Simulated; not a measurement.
# Optical response of a layer of WS2 (model structure), part 2 of 2

A sheet has no bulk dielectric constant, so the results for WS2 (model structure) are given per area. The structure is a model built here, which may or may not match a known phase.

DFT, PBE, plane-wave PAW, default files, scalar-relativistic, independent-particle optical response without local fields.

So far. Step 3 (Ground state and bands): There are states at the Fermi level within the smearing, so the occupations stay smeared and the carriers get a Drude term. The cell is left with forces up to 0.02 eV/Å after its relaxation.

### Step 4. Spectrum

With the density converged, the vertical transitions are summed over the zone.

This step: DFT, PBE, plane-wave PAW, default files, scalar-relativistic, independent-particle optical response without local fields.

input.yaml

```yaml
crystal:
  lattice:
    - [3.2042717358, 0.0, 0.0]
    - [1.6021358679, 2.7749807238, 0.0]
    - [0.0, 0.0, 18.16]
  atoms:
    - { symbol: W, position: [0.3333333333, 0.3333333333, 0.5] }
    - { symbol: S, position: [0.0, 0.0, 0.4129229208] }
    - { symbol: S, position: [0.6666666667, 0.6666666667, 0.5870770792] }
kpoints:
  mp_grid: { grid: [13, 13, 1] }
scf:
  occupations: { method: fermi_dirac, width: 0.1 }
hamiltonian:
  xc: pbe
  pseudopotentials: { kind: paw }
output:
  optics:
    e_range: [0, 10]
    de: 0.05
    sigma: 0.1
    drude_damping: 0.05
    nscf_kmesh: { grid: [24, 24, 1] }
    bands: { spectra_wanted_up_to: 10 }
```

Command:

```bash
$ dft run input.yaml --threads 4 --pin off --max-ram 8192MiB --backend cpu --events-out ev --progress --plain --runs-dir out
```

Numbers of over 12 decimals in the logs are rounded to 6 here.

The log of the run:

```text
[...]
Crystal: 3 atoms, lattice volume = 161.475 Å³
Basis set: ecut = 420 eV, 3217 PW (Γ)
Bands: 17, of which v1, the nominal top of the filled ones, is band 13 counted from 1 (12 counted from 0)
Symmetry: 12 space group operations
[...]
k-points: 21 of 169
[...]
SCF iter   1: F=—  HF=-12190.565872 eV  |F-HF|=—  |Δ(HF+E_count)|=         —  Δρ=2.49e-3  dr2=1.30e-2  ethr=1.77e-3  ⟨swp⟩=8.7  Hψ=2387  notcnv=0
[...]
SCF iter   9: F=-12190.565750 eV  HF=-12190.565750 eV  |F-HF|=3.64e-12  |Δ(HF+E_count)|=  1.82e-11  Δρ=2.41e-8  dr2=5.64e-13  ethr=1.00e-12  ⟨swp⟩=4.2  Hψ=1200  notcnv=0
SCF 1 converged in 9 iterations: F = -12190.565750 eV  dr2 = 5.64e-13
[...]
WARN: output.optics: on 12 of the rows wanted, those up to 10.000 eV, the energy-loss function is not bounded in the bands left out, and is left empty along some axis. In full: what the bands over the 41 summed would add to eps1, eps2 and the energy-loss function is held between a lower and an upper bound (8 Lanczos steps). eps1, eps2 and their loss function (loss_summed_bands) are given on every row as the summed ba [...]
SCF converged after 9 iterations
Free energy (F): -12190.565750 eV
[...]
Internal energy: -12190.521359 eV  (E = F + TS)
E sigma→0 (E₀):  -12190.543554 eV
Entropy (-TS):   -0.044391 eV (-14.797 meV/atom)
Fermi energy:    0.618240 eV
[...]
--- Band table (eV; the first three rows and the last of 21) ---
  k-point 0: bands = [... 9 lower, -2.5579, -0.2127, -0.1259, -0.1259, 0.1342, 0.1342, 4.0548, 4.0548]
  k-point 1: bands = [... 9 lower, -2.2552, -0.9998, -0.6711, -0.2267, 0.5916, 0.6743, 3.7458, 4.0171]
  k-point 2: bands = [... 9 lower, -2.3767, -1.8252, -1.2061, -0.3861, 0.9431, 1.1980, 3.3216, 3.9861]
  k-point 20: bands = [... 9 lower, -3.6927, -3.4411, -3.2096, 1.1350, 1.1743, 1.9410, 3.8913, 4.7100]
```

Run time: 23 s. Hardware: 4 threads of Arm Neoverse V2, shared host; peak memory 1.4 GiB.

This step gave:

| Property | Result |
| --- | --- |
| strongest absorbance peak | 5.113 eV |
| peak absorbance | 20.20 % |
| bands summed | 41 |
| spectra valid up to | 14.87 eV |
| program's estimate of the k-sum error in Im epsilon | 0.06 % |
| electrons in the f-sum | 20.64 |

The absorbance of the free sheet, E ∥ x or y has structure finer than the step of the table below, so its rows give means over 0.25 eV, whole bins alone (the curve runs from 0.3 to 10 eV). Peaks (eV: height): 1.100: 15.0, 5.100: 20.2, 6.300: 18.4, 6.900: 18.9, 9.050: 14.3.

Table of absorbance of the free sheet, E ∥ x or y by photon energy; means over each step:

```tsv
photon energy (eV)	absorbance of the free sheet, E ∥ x or y (%)
0.50	6.48
0.75	7.22
1.00	12.0
1.25	11.0
1.50	5.63
1.75	4.07
2.00	3.45
2.25	3.87
2.50	4.75
2.75	4.34
3.00	4.51
3.25	5.62
3.50	6.26
3.75	6.31
4.00	5.23
4.25	5.86
4.50	8.95
4.75	11.2
5.00	17.1
5.25	18.7
5.50	15.1
5.75	14.5
6.00	14.8
6.25	17.4
6.50	16.7
6.75	17.7
7.00	17.0
7.25	13.8
7.50	11.4
7.75	8.42
8.00	7.22
8.25	7.32
8.50	10.6
8.75	12.7
9.00	13.6
9.25	12.0
9.50	10.6
9.75	9.89
```

The Im polarisability per area, E ∥ x or y has structure finer than the step of the table below, so its rows give means over 0.25 eV, whole bins alone (the curve runs from 0.3 to 10 eV). Peaks (eV: height): 1.100: 25.4, 5.100: 7.93.

The Im polarisability per area, E ∥ x or y by photon energy; means over each step:

```tsv
photon energy (eV)	Im polarisability per area, E ∥ x or y (Å)
0.50	22.6
0.75	16.3
1.00	21.4
1.25	16.1
1.50	6.33
1.75	3.83
2.00	2.82
2.25	2.80
2.50	3.14
2.75	2.60
3.00	2.47
3.25	2.88
3.50	3.00
3.75	2.83
4.00	2.17
4.25	2.31
4.50	3.45
4.75	4.21
5.00	6.64
5.25	7.00
5.50	5.12
5.75	4.67
6.00	4.57
6.25	5.36
6.50	4.90
6.75	5.07
7.00	4.67
7.25	3.49
7.50	2.74
7.75	1.87
8.00	1.53
8.25	1.51
8.50	2.20
8.75	2.63
9.00	2.77
9.25	2.34
9.50	1.97
9.75	1.78
```

Re polarisability per area, E ∥ x or y against photon energy:

photon energy (eV), Re polarisability per area, E ∥ x or y (Å) and a bar from the least value:
```
      0.5      -28.2 
      1.0       -0.3 ##########################
      1.5       -8.6 ##################
      2.0       -2.4 ########################
      2.5       -0.2 ##########################
      3.0        1.1 ###########################
      3.5        1.4 ###########################
      4.0        1.9 ############################
      4.5        3.8 #############################
      5.0        4.5 ##############################
      5.5       -0.1 ##########################
      6.0        0.4 ##########################
      6.5       -0.8 #########################
      7.0       -2.5 ########################
      7.5       -2.6 #######################
      8.0       -1.3 #########################
      8.5        0.1 ##########################
      9.0       -0.6 #########################
      9.5       -1.1 #########################
     10.0       -0.5 #########################
```

### Step 5. What came out

```yaml
gap_on_the_path: 0 eV
strongest_absorbance_peak: 5.11 eV
peak_absorbance: 20.2 %
```

At this level (PBE, independent particles) the WS2 sheet is metallic or nearly so and absorbs 3.7 % of green light at normal incidence. In the base run the highest peak of the absorbance, the carriers’ rise at the lowest energies apart, is 20.2 % of normally incident light, at 5.11 eV (E ∥ x, up to 10 eV). The carriers' damping of 0.05 eV is typed, not computed; it shapes the response at the lowest energies. The run has no spin polarisation; magnetic order or correlation, untested here, could change the spectrum. Spin-orbit coupling is left out although heavy atoms are present. In the base run the cell is 18.2 Å high, and the in-plane polarisability is (ε − 1) times that height over 4π; a run in another cell uses its own height. The Fermi-Dirac width of 0.1 eV acts as an electron temperature of 1200 K in the carriers' term.

[Logs are printed without paths, hosts, clocks, repeated set-up lines and the standing remarks that a program may print on its own settings, such as how far it seeks lower states.]

[Hosts, paths, dates, database ids (printed as entryN), source tags and the programs' standing remarks are cut or masked in the printed files.]
